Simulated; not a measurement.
## H_i (bond centre, by Br) in KBr (Fm-3m), charge 0

One charge state (0) of a hydrogen interstitial in KBr (Fm-3m), run in a cell of 54 host atoms with 1 H put in.

Main program and level: unnamed code; plane-wave PAW DFT, PBEsol; relaxation and single points of a defect supercell.

This is a report of a sequence of runs, with most program output left out.

## (1) The structure

The cell holds 55 atoms: 27 K, 27 Br and 1 H. Cell: a = 13.895 Å, b = 13.895 Å, c = 13.895 Å, α = 60.0°, β = 60.0°, γ = 60.0°. It derives from KBr (space group Fm-3m). Nearest the centre at fractional (0.419, 0.581, 0.581): H55 at 0.00 Å, Br28 at 1.59 Å, K35 at 1.68 Å, K51 at 3.64 Å, K47 at 3.64 Å, K29 at 3.64 Å, K33 at 3.64 Å, Br16 at 3.68 Å.

Known beforehand: the electronic dielectric constant, 2.62, and the static one, 5.31, from a response run on this crystal (DFPT, PBEsol) at that run's own cell.

The cell's shortest repeat is 13.9 Å.

The total moment is held at 1 μB.

## (2) Relaxation, PBEsol

Each atom starts 0.05 Å or so off its site in a random direction: a symmetric start keeps its symmetry, and would miss off-centre moves and Jahn–Teller distortions. Forces are taken at one point at (¼, ¼, ¼). The electron count is odd, so at least one spin is unpaired; this run locks the moment at 1 μB.

Contents of q0_M1.relax/input.yaml:

```yaml
crystal:
  lattice:
    - [0.0, 9.82489774, 9.82489774]
    - [9.82489774, 0.0, 9.82489774]
    - [9.82489774, 9.82489774, 0.0]
  atoms:
    - { symbol: K, position: [0.0, 0.0, 0.0] }
    - { symbol: Br, position: [0.16666667, 0.16666667, 0.16666667] }
    - { symbol: K, position: [0.0, 0.0, 0.33333333] }
    - { symbol: Br, position: [0.16666667, 0.16666667, 0.5] }
    - { symbol: K, position: [0.0, 0.0, 0.66666667] }
    - { symbol: Br, position: [0.16666667, 0.16666667, 0.83333333] }
    - { symbol: K, position: [0.0, 0.33333333, 0.0] }
    - { symbol: Br, position: [0.16666667, 0.5, 0.16666667] }
    - { symbol: K, position: [0.0, 0.33333333, 0.33333333] }
    - { symbol: Br, position: [0.16666667, 0.5, 0.5] }
    - { symbol: K, position: [0.0, 0.33333333, 0.66666667] }
    - { symbol: Br, position: [0.16666667, 0.5, 0.83333333] }
    - { symbol: K, position: [0.0, 0.66666667, 0.0] }
    - { symbol: Br, position: [0.16666667, 0.83333333, 0.16666667] }
    - { symbol: K, position: [0.0, 0.66666667, 0.33333333] }
    - { symbol: Br, position: [0.16666667, 0.83333333, 0.5] }
    - { symbol: K, position: [0.0, 0.66666667, 0.66666667] }
    - { symbol: Br, position: [0.16666667, 0.83333333, 0.83333333] }
    - { symbol: K, position: [0.33333333, 0.0, 0.0] }
    - { symbol: Br, position: [0.5, 0.16666667, 0.16666667] }
    - { symbol: K, position: [0.33333333, 0.0, 0.33333333] }
    - { symbol: Br, position: [0.5, 0.16666667, 0.5] }
    - { symbol: K, position: [0.33333333, 0.0, 0.66666667] }
    - { symbol: Br, position: [0.5, 0.16666667, 0.83333333] }
    - { symbol: K, position: [0.33333333, 0.33333333, 0.0] }
    - { symbol: Br, position: [0.5, 0.5, 0.16666667] }
    - { symbol: K, position: [0.33333333, 0.33333333, 0.33333333] }
    - { symbol: Br, position: [0.5, 0.5, 0.5] }
    - { symbol: K, position: [0.33333333, 0.33333333, 0.66666667] }
    - { symbol: Br, position: [0.5, 0.5, 0.83333333] }
    - { symbol: K, position: [0.33333333, 0.66666667, 0.0] }
    - { symbol: Br, position: [0.5, 0.83333333, 0.16666667] }
    - { symbol: K, position: [0.33333333, 0.66666667, 0.33333333] }
    - { symbol: Br, position: [0.5, 0.83333333, 0.5] }
    - { symbol: K, position: [0.33333333, 0.66666667, 0.66666667] }
    - { symbol: Br, position: [0.5, 0.83333333, 0.83333333] }
    - { symbol: K, position: [0.66666667, 0.0, 0.0] }
    - { symbol: Br, position: [0.83333333, 0.16666667, 0.16666667] }
    - { symbol: K, position: [0.66666667, 0.0, 0.33333333] }
    - { symbol: Br, position: [0.83333333, 0.16666667, 0.5] }
    - { symbol: K, position: [0.66666667, 0.0, 0.66666667] }
    - { symbol: Br, position: [0.83333333, 0.16666667, 0.83333333] }
    - { symbol: K, position: [0.66666667, 0.33333333, 0.0] }
    - { symbol: Br, position: [0.83333333, 0.5, 0.16666667] }
    - { symbol: K, position: [0.66666667, 0.33333333, 0.33333333] }
    - { symbol: Br, position: [0.83333333, 0.5, 0.5] }
    - { symbol: K, position: [0.66666667, 0.33333333, 0.66666667] }
    - { symbol: Br, position: [0.83333333, 0.5, 0.83333333] }
    - { symbol: K, position: [0.66666667, 0.66666667, 0.0] }
    - { symbol: Br, position: [0.83333333, 0.83333333, 0.16666667] }
    - { symbol: K, position: [0.66666667, 0.66666667, 0.33333333] }
    - { symbol: Br, position: [0.83333333, 0.83333333, 0.5] }
    - { symbol: K, position: [0.66666667, 0.66666667, 0.66666667] }
    - { symbol: Br, position: [0.83333333, 0.83333333, 0.83333333] }
    - { symbol: H, position: [0.419058, 0.580942, 0.580942] }
  host:
    repeats: [3, 3, 3]
    atoms:
      - { symbol: K, position: [0.0, 0.0, 0.0] }
      - { symbol: Br, position: [0.5, 0.5, 0.5] }
basis:
  ecutwfc: 420
  xc_grid: 2
hamiltonian:
  xc: pbesol
  pseudopotentials: { kind: paw, paw: { folder: soft_1 }, xc_functional: pbe }
kpoints:
  mp_grid: { grid: [1, 1, 1], shift: [0.25, 0.25, 0.25] }
magnetization:
  spin_polarized: true
  initial_magnetization: 1
  spin_locking: { lock_magnetization: hard }
scf:
  occupations: { method: fixed }
  max_iter: 100
output:
  forces: true
  charged_corrections:
    epsilon: 2.62
    static_epsilon: 5.31
    defect_position: [0.419058, 0.580942, 0.580942]
relax:
  f_tol: 0.02
  max_steps: 80
  random_displacement: { amplitude: 0.05, seed: 311 }
checkpoint:
  write: "../q0_M1.relax.run"
  compress: false
  write_wavefunctions: true
  write_every: 100000
```

Launch:

```bash
> dft run input.yaml --threads 8 --pin off --max-ram 15073MiB --backend cpu --events-out ev --progress --plain --runs-dir out
```

It took 5.8 min on 8 threads of Arm Neoverse V2, shared host; peak memory 5.2 GiB.

Step by step:

```csv
step,energy less that of the first step (eV),largest force component (eV/Å)
1,0.0000,4.5346
2,-1.0486,2.3454
3,-1.6936,1.0284
4,-1.9446,0.2134
5,-2.0249,0.1519
6,-2.0758,0.1712
7,-2.1233,0.1512
8,-2.1749,0.1573
9,-2.2296,0.1590
10,-2.2860,0.1291
11,-2.3379,0.0970
12,-2.3771,0.0690
13,-2.3925,0.0620
14,-2.3984,0.0810
15,-2.4089,0.0133
16,-2.4089,0.0134
17,-2.4109,0.0174
18,-2.4117,0.0044
19,-2.4117,0.0026
```

The atoms that moved most (Å, from the sites as typed, ahead of the random displacement, the mean shift of all atoms taken out):

```csv
atom,dx,dy,dz,length
H55,0.053,1.615,1.616,2.285
Br28,-0.019,-0.047,-0.047,0.069
Br30,0.014,-0.015,-0.045,0.049
Br34,0.014,-0.044,-0.015,0.049
K21,-0.001,-0.038,-0.030,0.049
K25,-0.001,-0.030,-0.038,0.048
K33,-0.001,-0.038,-0.030,0.048
K29,-0.001,-0.030,-0.038,0.048
```

The largest force component ends at 0.0026 eV/Å, within the tolerance of 0.02 eV/Å. The energy fell by 2.41 eV, counted from the randomly displaced start.

Neighbours of H55 at the end:

```csv
atom,distance (Å)
K53,2.818
K51,2.830
K47,2.831
K35,2.832
Br46,2.856
Br34,2.857
Br30,2.859
Br28,2.879
```

## (3) Single point

The relaxed structure is kept and the sampling changed to a 2×2×2 shifted mesh. This run also reports how far each state near the gap is spread, and the spin density at the nuclei.

The sampling is now a 2×2×2 shifted mesh.

Contents of q0_M1.point/input.yaml:

```yaml
crystal:
  checkpoint: "../q0_M1.relax.run"
  host: checkpoint
basis:
  ecutwfc: 420
  xc_grid: 2
hamiltonian:
  xc: pbesol
  pseudopotentials: { kind: paw, paw: { folder: soft_1 }, xc_functional: pbe }
kpoints:
  mp_grid: { grid: [2, 2, 2], shift: [0.5, 0.5, 0.5] }
magnetization:
  spin_polarized: true
  initial_magnetization: 1
  spin_locking: { lock_magnetization: hard }
scf:
  occupations: { method: fermi_dirac, width: 0.01 }
  max_iter: 100
output:
  forces: true
  eigenvalues: true
  charged_corrections:
    epsilon: 2.62
    static_epsilon: 5.31
    defect_position: [0.419058, 0.580942, 0.580942]
  eigenstates: { localisation: true }
  populations: true
  efg: {}
  band_densities: [{ bands: [v1, v1] }, { bands: [c1, c1] }]
  write_density: true
  write_potential: true
  volumetric_format: npy
checkpoint:
  read: "../q0_M1.relax.run"
  write: "../q0_M1.point.run"
  compress: false
  write_wavefunctions: false
  write_every: 100000
```

Elapsed: 2.3 min, on 8 threads; peak memory 11 GiB; 18 min of CPU time.

Under PBEsol at a 2×2×2 shifted mesh the largest force component on this structure is 0.00 eV/Å.

From eigenstates.tsv, first k-point; energies on the run's zero. The participation number counts the atoms that a state is spread over, of 55; bands count from 0.

```csv
spin,band,energy (eV),occupation,participation,largest share on,share
down,210,0.932,1.00,25.5,Br12,0.05
down,211,0.962,1.00,30.1,Br20,0.04
down,212,0.962,1.00,30.1,Br4,0.04
down,213,1.034,1.00,30.3,Br54,0.04
down,214,1.123,1.00,29.7,Br54,0.04
down,215,1.123,1.00,29.7,Br54,0.04
down,216,4.033,0.00,2.4,H55,0.63
down,217,5.759,0.00,54.2,K17,0.02
down,218,6.796,0.00,53.8,Br18,0.02
down,219,7.144,0.00,53.5,K3,0.02
down,220,7.144,0.00,53.5,K7,0.02
up,211,0.959,1.00,28.4,Br50,0.05
up,212,0.959,1.00,28.4,Br4,0.06
up,213,1.028,1.00,29.7,Br54,0.04
up,214,1.119,1.00,29.3,Br54,0.04
up,215,1.119,1.00,29.3,Br54,0.04
up,216,2.078,1.00,4.3,H55,0.41
up,217,5.730,0.00,53.8,K17,0.02
up,218,6.789,0.00,53.9,K5,0.02
up,219,7.141,0.00,53.6,K25,0.02
up,220,7.141,0.00,53.6,K21,0.02
up,221,7.167,0.00,52.1,Br54,0.02
```

Under PBEsol at the first k-point of a 2×2×2 shifted mesh, the highest filled state is spin up, spread over 4 of 55 atoms, and the lowest empty one, 1.95 eV above it, is spin down, spread over 2 of 55 atoms.

Löwdin populations of the atoms near the centre, and their excess over far atoms of the same element, which can also hold differences between inequivalent host sites (the log counts sites from 0):

```csv
atom,distance from the centre (Å),electrons,excess
Br28,1.61,7.634,-0.028
K35,1.67,8.284,0.002
H55,2.28,1.111,-
K47,3.60,8.284,0.002
K51,3.61,8.284,0.002
Br30,3.67,7.633,-0.029
K29,3.68,8.282,0.000
Br34,3.68,7.632,-0.030
```

The largest moments in the atoms' spheres: H55 0.69, Br46 0.05, Br34 0.05, Br30 0.05, Br28 0.05, K53 0.00 μB.

Contact couplings A = (2/3) μ0 ge μB gN μN ρs / (2S h), for each element's most abundant magnetic isotope:

```csv
atom,isotope,distance from the centre (Å),contact spin density (e/Å³),A (MHz)
H55,1H,2.28,1.77,1174.8
Br46,79Br,4.88,0.618,102.8
Br34,79Br,3.68,0.616,102.5
Br30,79Br,3.67,0.612,102.0
Br28,79Br,1.61,0.580,96.6
Br4,79Br,6.79,0.00817,1.4
Br8,79Br,6.78,0.00814,1.4
Br20,79Br,7.50,0.00813,1.4
Br22,79Br,5.88,0.00789,1.3
Br10,79Br,4.94,0.00789,1.3
```

Spin density in the ac plane at fractional y = 0.581, through the centre, with atoms of H within 0.45 Å of it.

Ten even steps from '0' (-0.02 × 1e-1 e/Å³) to '9' (6.63 × 1e-1 e/Å³), each cell a mean:
```
000000000000000000000000000000000000000
000000000000000000000000000000000000000
000000000000000000000000000000000000000
000000000000000000000000000000000000000
000000000000000000000000000000000000000
000000000000000000000000000000000000000
000000000000000000000000000000000000000
000000000000000000000000000000000000000
000000000000000000001221000000000000000
000000000000000000001498200000000000000
000000000000000000000147310000000000000
000000000000000000000001100000000000000
000000000000000000000000000000000000000
000000000000000000000000000000000000000
000000000000000000000000000000000000000
000000000000000000000000000000000000000
000000000000000000000000000000000000000
000000000000000000000000000000000000000
000000000000000000000000000000000000000
000000000000000000000000000000000000000
000000000000000000000000000000000000000
000000000000000000000000000000000000000
000000000000000000000000000000000000000
000000000000000000000000000000000000000
```
Columns run along a (13.9 Å), rows up along c (13.9 Å). Atoms in or near the plane, at fractional coordinates: H at (0.58, 0.58).

Electrostatic potential energy in the ac plane at fractional y = 0.581, through the centre, with atoms of H within 0.45 Å of it. With pseudopotentials it is smooth inside the atoms' cores, unlike the true potential.

Ten even steps from '0' (-4.4 eV) to '9' (7.2 eV), each cell a mean:
```
655678999999865567899999986556789999998
988889999999998888899999999888889999999
998888999999999887899999999988889999999
998633689999999853368999999985336899999
898620058998889862005899888986200589988
678874357887667887535788766788743578876
125788888986412578988998642257888888864
202578999987520257899999752025789999875
655678999999865467898768886556789999998
988889999999998888998201699888889999999
998888999999999888899731389998889999999
998533689999999853369998899986336899999
898620058998889862015899888996200489988
678874357887667887435788766788743478876
225788888986422578888888631257888888864
202578999987520257899999752025789999975
655678999999865567899999986556789999998
988888999999998888899999999888899999999
998878999999999888899999999988889999999
998633689999999853368999999985336899999
898620058998889862005899888986200589988
678874357887667887435788766788743578876
125788888986422578888888631257888888864
202578999987520257899999752025789999875
```
Columns run along a (13.9 Å; values clipped at the 3rd and 97th percentile), rows up along c (13.9 Å). Atoms in or near the plane, at fractional coordinates: H at (0.58, 0.58).

Valence density in the ac plane at fractional y = 0.581, through the centre, with atoms of H within 0.45 Å of it. It is the smooth field of the valence electrons, not physical close to the nuclei.

Ten even steps from '0' (0.07 × 1e-1 e/Å³) to '9' (8.23 × 1e-1 e/Å³), each cell a mean:
```
112100000000001210000000000121000000000
000000000000000000000000000000000000000
001221100000000122110000000012211000000
012465420000001246542000000124654200000
001368742000000136874200000013687420000
100135642100110013454210011001356421001
432001221101243100112110124320112211012
453100000000135310000000014531000000001
112100000000011210001221001121000000000
000000000000000000001498200000000000000
001221100000000122110147310012211000000
012465320000001245531101100124554200000
001368742000000146874200000013687420000
100135642100110013564210011001356521001
431001221101243101122110124320012211012
353100000000135310000000014531000000001
112100000000011210000000001121000000000
000000000000000000000000000000000000000
001221100000000122110000000012211000000
012465420000001246541000000124654200000
001368742000000136874200000013687420000
100135642100110013564210011001356421001
431001221101243100122110124310012211012
453100000000135310000000014531000000001
```
Columns run along a (13.9 Å), rows up along c (13.9 Å). Atoms in or near the plane, at fractional coordinates: H at (0.58, 0.58).

## (4) One more run at this charge

The first relaxation is repeated from another random start, with a change in its input.

Contents of q0_M1.try0/input.yaml:

```yaml
crystal:
  lattice:
    - [0.0, 9.82489774, 9.82489774]
    - [9.82489774, 0.0, 9.82489774]
    - [9.82489774, 9.82489774, 0.0]
  atoms:
    - { symbol: K, position: [0.0, 0.0, 0.0] }
    - { symbol: Br, position: [0.16666667, 0.16666667, 0.16666667] }
[... 9 atom lines left out ...]
    - { symbol: Br, position: [0.16666667, 0.5, 0.83333333] }
[... 3 atom lines left out ...]
    - { symbol: Br, position: [0.16666667, 0.83333333, 0.5] }
[... 11 atom lines left out ...]
    - { symbol: Br, position: [0.5, 0.5, 0.5] }
    - { symbol: K, position: [0.33333333, 0.33333333, 0.66666667] }
    - { symbol: Br, position: [0.5, 0.5, 0.83333333] }
[... 2 atom lines left out ...]
    - { symbol: K, position: [0.33333333, 0.66666667, 0.33333333] }
    - { symbol: Br, position: [0.5, 0.83333333, 0.5] }
    - { symbol: K, position: [0.33333333, 0.66666667, 0.66666667] }
[... 9 atom lines left out ...]
    - { symbol: K, position: [0.66666667, 0.33333333, 0.33333333] }
[... 1 atom line left out ...]
    - { symbol: K, position: [0.66666667, 0.33333333, 0.66666667] }
[... 3 atom lines left out ...]
    - { symbol: K, position: [0.66666667, 0.66666667, 0.33333333] }
[... 3 atom lines left out ...]
    - { symbol: H, position: [0.419058, 0.580942, 0.580942] }
  host:
    repeats: [3, 3, 3]
    atoms:
      - { symbol: K, position: [0.0, 0.0, 0.0] }
      - { symbol: Br, position: [0.5, 0.5, 0.5] }
basis:
  ecutwfc: 420
  xc_grid: 2
hamiltonian:
  xc: pbesol
  pseudopotentials: { kind: paw, paw: { folder: soft_1 }, xc_functional: pbe }
kpoints:
  mp_grid: { grid: [1, 1, 1], shift: [0.25, 0.25, 0.25] }
magnetization:
  spin_polarized: true
  initial_magnetization: 1
  spin_locking: { lock_magnetization: hard }
scf:
  occupations: { method: fixed }
  max_iter: 100
output:
  forces: true
  charged_corrections:
    epsilon: 2.62
    static_epsilon: 5.31
    defect_position: [0.419058, 0.580942, 0.580942]
relax:
  f_tol: 0.02
  max_steps: 40
  random_displacement: { amplitude: 0.3, seed: 410 }
```

Run time: 5.6 min. Hardware: 8 threads; peak memory 4.9 GiB; 43 min of CPU time.

The change under test: another random start. Keys that steer the run, such as step limits, occupations and the start, can differ too, as the input shows.

Step by step:

```csv
step,energy less that of the first step (eV),largest force component (eV/Å)
1,0.0000,19.1450
2,-4.4303,6.4005
3,-6.7122,3.6352
4,-8.4699,1.9120
5,-9.3112,0.5132
6,-9.5867,0.1973
7,-9.6795,0.1638
8,-9.7341,0.0999
9,-9.7660,0.1479
10,-9.8019,0.1713
11,-9.8374,0.1663
12,-9.8704,0.1158
13,-9.8896,0.0628
14,-9.8979,0.0218
15,-9.9003,0.0125
16,-9.9016,0.0190
17,-9.9030,0.0098
18,-9.9034,0.0037
```

The atoms that moved most (Å, from the sites as typed, ahead of the random displacement, the mean shift of all atoms taken out):

```csv
atom,dx,dy,dz,length
H55,0.036,-1.594,1.627,2.278
Br28,-0.018,0.047,-0.043,0.066
Br16,0.018,0.011,-0.047,0.052
K53,-0.001,0.038,-0.031,0.049
K47,0.000,0.038,-0.030,0.049
K21,-0.004,0.032,-0.036,0.048
K29,-0.002,0.031,-0.037,0.048
K17,0.001,0.028,-0.039,0.048
```

With the change (another random start) the relaxation ends 0.000 eV above the first, level with it.

From the caveats of place-levels on the PBEsol run of this state at a 2×2×2 shifted mesh, each cut to its opening words:

- charge 0 (1 μB): its alignment with the host at atomic sites is doubtful: the cell is too small to show whether the defect's potential has decayed: take a larger one
- charge 0 (1 μB): flagged: stability check not made

The relaxation ends 180 meV an atom lower than the displaced start, with a largest force component of 0.0037 eV/Å.

## (5) Summary of results

```json
{
 "charge": "0",
 "total moment": "1.00 μB, locked in the input",
 "energy gained in the first finished relaxation of this state as set up": "2.41 eV, from the start as set up",
 "largest displacement from the places given at the start": "2.29 Å",
 "neighbours of H55": "K 2.82, K 2.83, K 2.83, K 2.83, Br 2.86, Br 2.86, Br 2.86, Br 2.88 Å",
 "highest filled state at the first k-point": "spin up, spread over 4 of 55 atoms",
 "lowest empty state at the first k-point": "1.95 eV above it, spin down, spread over 2 of 55 atoms",
 "largest moment in an atom's sphere": "0.69 μB on H55",
 "largest contact hyperfine coupling": "1175 MHz (1H, H55)"
}
```

What this shows: At charge 0 the cell relaxes by 2.41 eV from its start (a figure that depends in part on that start) in its first finished relaxation; after the last one (PBEsol) atoms stand up to 2.29 Å from the places given at the start; at the first k-point the highest filled state is spread over 4 of 55 atoms and the lowest empty one lies 1.95 eV above it. place-levels (PBEsol) holds charge 0 at 1 μB, and puts (+1/0) at 2.83 eV (no change of the lowest state) and (0/−1) at 2.77 eV (no change of the lowest state) above the valence top, with a gap of 4.34 eV. The energy fell by 2.412 eV from the randomly displaced start; against the sites as typed, H55 ends farthest off, by 2.29 Å, once the mean shift is taken out. H55 ends 2.28 Å from where it was put, so the defect's name tells the start alone. With the change (another random start) the relaxation ends 0.000 eV above the first, level with it. Keep in mind: PBEsol makes the gap too small and tends to spread out bound carriers.

[Logs are printed without paths, hosts, clocks, repeated set-up lines and the standing remarks that a program may print on its own settings, such as how far it seeks lower states.]

[Hosts, paths, dates, database ids (printed as entryN), source tags and the programs' standing remarks are cut or masked in the printed files.]

[A defect's name tells the site on which it was built; relaxed atoms can leave that site.]

[For some hosts the program warned that the k-mesh of the response run may be too coarse for force constants and the static dielectric constant; such warnings are not shown here.]
